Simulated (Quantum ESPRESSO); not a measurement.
# How biaxial strain moves the moments of LaCrAsO, part 2 of 2

Aim: follow moments and order energies of LaCrAsO with biaxial strain.

Quantum ESPRESSO 7.5; PBE; plane waves with GBRV 1.5 PBE potentials, no spin-orbit coupling.

So far, absolute magnetization (μB): step 2 (biaxial 0.96, ferro ++) 3.70; step 3 (biaxial 0.96, antiferro +-) 4.99.

## 4. Biaxial 0.96, no spin polarisation

pw.in

```
&CONTROL
  calculation = 'scf'
  prefix = 'pwscf'
  outdir = './tmp'
  pseudo_dir = './pseudo'
  disk_io = 'nowf'
  tprnfor = .true.
  tstress = .true.
/
&SYSTEM
  ibrav = 0
  celldm(1) = 8
  nat = 8
  ntyp = 4
  ecutwfc = 40
  ecutrho = 280
  nbnd = 48
  occupations = 'smearing'
  smearing = 'fd'
  degauss = 0.00367493
/
&ELECTRONS
  conv_thr = 1.6d-08
  electron_maxstep = 150
  mixing_beta = 0.3
/
ATOMIC_SPECIES
La    138.9055 la_pbe_v1.uspp.F.UPF
Cr     51.9961 cr_pbe_v1.5.uspp.F.UPF
As     74.9216 as_pbe_v1.uspp.F.UPF
O      15.9990 o_pbe_v1.2.uspp.F.UPF
CELL_PARAMETERS alat
   0.9164113457805    0.0000000000000    0.0000000000000
   0.0000000000000    0.9164113457805    0.0000000000000
   0.0000000000000    0.0000000000000    2.1227057342156
ATOMIC_POSITIONS crystal
La      0.5000000000    0.0000000000    0.1365000000
La      0.0000000000    0.5000000000    0.8635000000
Cr      0.0000000000    0.0000000000    0.5000000000
Cr      0.5000000000    0.5000000000    0.5000000000
As      0.5000000000    0.0000000000    0.6625000000
As      0.0000000000    0.5000000000    0.3375000000
O       0.0000000000    0.0000000000    0.0000000000
O       0.5000000000    0.5000000000    0.0000000000
K_POINTS automatic
8 8 4 0 0 0
```

On the command line:

```console
$ OMP_NUM_THREADS=1 mpirun -n 4 pw.x -nk 4 -in pw.in > pw.out
```

Log:

```text
     [... lines left out ...]
Program PWSCF v.7.5 starts
     [... lines left out ...]
     number of atoms/cell      =            8
     [... lines left out ...]
     number of electrons       =        72.00
     number of Kohn-Sham states=           48
     kinetic-energy cutoff     =      40.0000  Ry
     charge density cutoff     =     280.0000  Ry
     scf convergence threshold =      1.6E-08
     [... lines left out ...]
     16 Sym. Ops., with inversion, found ( 8 have fractional translation)
     [... lines left out ...]
     number of k points=    45  Fermi-Dirac smearing, width (Ry)=  0.0037
     [... lines left out ...]
     iteration # 19     ecut=    40.00 Ry     beta= 0.30
     [... lines left out ...]
     the Fermi energy is    12.6435 ev
!    total energy              =    -701.95472525 Ry
     estimated scf accuracy    <          7.3E-09 Ry
     smearing contrib. (-TS)   =      -0.00407257 Ry
     [... lines left out ...]
     convergence has been achieved in  19 iterations
     [... lines left out ...]
     Total force =     0.083379     Total SCF correction =     0.000197
     [... lines left out ...]
          total   stress  (Ry/bohr**3)                   (kbar)     P=       89.60
     [... lines left out ...]
```

Run time: 2.8 min. Hardware: 4 MPI ranks of Intel Xeon at 2.70GHz, shared host; peak memory 1.2 GiB; 11 min of CPU time.

Read from the output:

| Quantity | Value |
| --- | --- |
| smearing term TS | 0.05541 eV |
| pressure | 8.960 GPa |
| final state | non-magnetic (no spin polarisation) |

## 5. Biaxial 1.04, ferro ++

Changes to pw.in since step 4:

```diff
@@ -16,3 +16,3 @@
   ecutrho = 280
-  nbnd = 48
+  nbnd = 51
   occupations = 'smearing'
@@ -20,2 +20,7 @@
   degauss = 0.00367493
+  nspin = 2
+  starting_magnetization(1) = 0
+  starting_magnetization(2) = 0.1786
+  starting_magnetization(3) = 0
+  starting_magnetization(4) = 0
 /
@@ -32,4 +37,4 @@
 CELL_PARAMETERS alat
-   0.9164113457805    0.0000000000000    0.0000000000000
-   0.0000000000000    0.9164113457805    0.0000000000000
+   0.9927789579289    0.0000000000000    0.0000000000000
+   0.0000000000000    0.9927789579289    0.0000000000000
    0.0000000000000    0.0000000000000    2.1227057342156
```

Log:

```text
     [... lines left out ...]
Program PWSCF v.7.5 starts
     [... lines left out ...]
     number of atoms/cell      =            8
     [... lines left out ...]
     number of electrons       =        72.00
     number of Kohn-Sham states=           51
     kinetic-energy cutoff     =      40.0000  Ry
     charge density cutoff     =     280.0000  Ry
     scf convergence threshold =      1.6E-08
     [... lines left out ...]
     16 Sym. Ops., with inversion, found ( 8 have fractional translation)
     [... lines left out ...]
     number of k points=    45  Fermi-Dirac smearing, width (Ry)=  0.0037
     [... lines left out ...]
     iteration # 28     ecut=    40.00 Ry     beta= 0.30
     [... lines left out ...]
     Magnetic moment per site  (integrated on atomic sphere of radius R)
     atom   1 (R=0.237)  charge=  6.4079  magn=  0.0005
     atom   2 (R=0.237)  charge=  6.4079  magn=  0.0005
     atom   3 (R=0.249)  charge= 12.1883  magn=  2.4950
     atom   4 (R=0.249)  charge= 12.1883  magn=  2.4950
     atom   5 (R=0.249)  charge=  2.9796  magn= -0.1121
     atom   6 (R=0.249)  charge=  2.9796  magn= -0.1121
     atom   7 (R=0.237)  charge=  6.3298  magn= -0.0005
     atom   8 (R=0.237)  charge=  6.3298  magn= -0.0005
     [... lines left out ...]
     the Fermi energy is    10.7400 ev
!    total energy              =    -701.99628055 Ry
     estimated scf accuracy    <          8.6E-09 Ry
     smearing contrib. (-TS)   =      -0.00165431 Ry
     [... lines left out ...]
     total magnetization       =     5.30 Bohr mag/cell
     absolute magnetization    =     6.03 Bohr mag/cell
     convergence has been achieved in  28 iterations
     [... lines left out ...]
     Total force =     0.069698     Total SCF correction =     0.000115
     [... lines left out ...]
          total   stress  (Ry/bohr**3)                   (kbar)     P=      -62.05
     [... lines left out ...]
```

It took 8.8 min on 4 MPI ranks; peak memory 1.7 GiB.

Numbers from this step:

```yaml
smearing_term_ts: 0.02251 eV
pressure: -6.205 GPa
magnetization: 5.302 μB
absolute_magnetization: 6.028 μB
final_state: ferromagnetic
largest_moment: 2.495 μB
```

## 6. All points

The runs not shown differ from these in the moved quantity alone.

States, by row:

```
biaxial       ferro ++       antiferro +-  no spin polarisation
   0.96  ferromagnetic  antiferromagnetic          non-magnetic
   0.98  ferromagnetic  antiferromagnetic          non-magnetic
      1  ferromagnetic  antiferromagnetic          non-magnetic
   1.02  ferromagnetic  antiferromagnetic          non-magnetic
   1.04  ferromagnetic  antiferromagnetic          non-magnetic
```

Table of largest site moment by biaxial:

| biaxial (factor) | ferro ++ (μB) | antiferro +- (μB) |
| --- | --- | --- |
| 0.9600 | 1.51 | 2.06 |
| 0.9800 | 1.96 | 2.27 |
| 1.0000 | 2.24 | 2.47 |
| 1.0200 | 2.39 | 2.65 |
| 1.0400 | 2.50 | 2.81 |

Energy less that of the parallel start against biaxial; values in meV a seeded atom:

| biaxial (factor) | antiferro +- | no spin polarisation |
| --- | --- | --- |
| 0.9600 | -151 | 90.8 |
| 0.9800 | -146 | 185 |
| 1.0000 | -130 | 298 |
| 1.0200 | -120 | 411 |
| 1.0400 | -122 | 518 |

The energy over the lowest by biaxial; values in meV an atom:

| biaxial (factor) | ferro ++ | antiferro +- | no spin polarisation |
| --- | --- | --- | --- |
| 0.9600 | 101 | 63.4 | 124 |
| 0.9800 | 55.7 | 19.4 | 102 |
| 1.0000 | 32.5 | 0 | 107 |
| 1.0200 | 32.1 | 2.03 | 135 |
| 1.0400 | 53.2 | 22.7 | 183 |

## 7. Outcome

| Item | Value |
| --- | --- |
| moment, parallel start | 1.51 to 2.50 μB |
| states met from these starts | antiferromagnetic and ferromagnetic |

What this shows: The moment of the parallel start goes from 1.51 μB at 0.96 to 2.50 μB at 1.04. The net moment of the cell goes from 3.17 to 5.30 μB. The radius of the spheres follows the nearest distance, so part of the change of the site moments is the spheres'. The largest moment of the start antiferro +- lies between 2.06 and 2.81 μB. The start antiferro +- lies under the parallel one at every finished point, by 120 to 151 meV a seeded atom. No Hubbard term acts here. In such compounds local and semilocal functionals without one often delocalise the d electrons, and can shrink or lose moments and miss the size, sign and order of the couplings. The smearing term is large for its width, so states at the Fermi level are partly filled: at this level the cell is a metal or has a gap of a few widths at most.

[Logs and program files are shortened in this print: banners, set-up blocks, solver, clock and traceback lines can be left out without a mark of their own.]

[Logs are printed without paths, hosts, clocks, repeated set-up lines and the standing remarks that a program may print on its own settings, such as how far it seeks lower states.]

[Hosts, paths, dates, database ids (printed as entryN), source tags and the programs' standing remarks are cut or masked in the printed files.]

[Where a cell is said to come from a database of computed structures, the database is the Materials Project.]
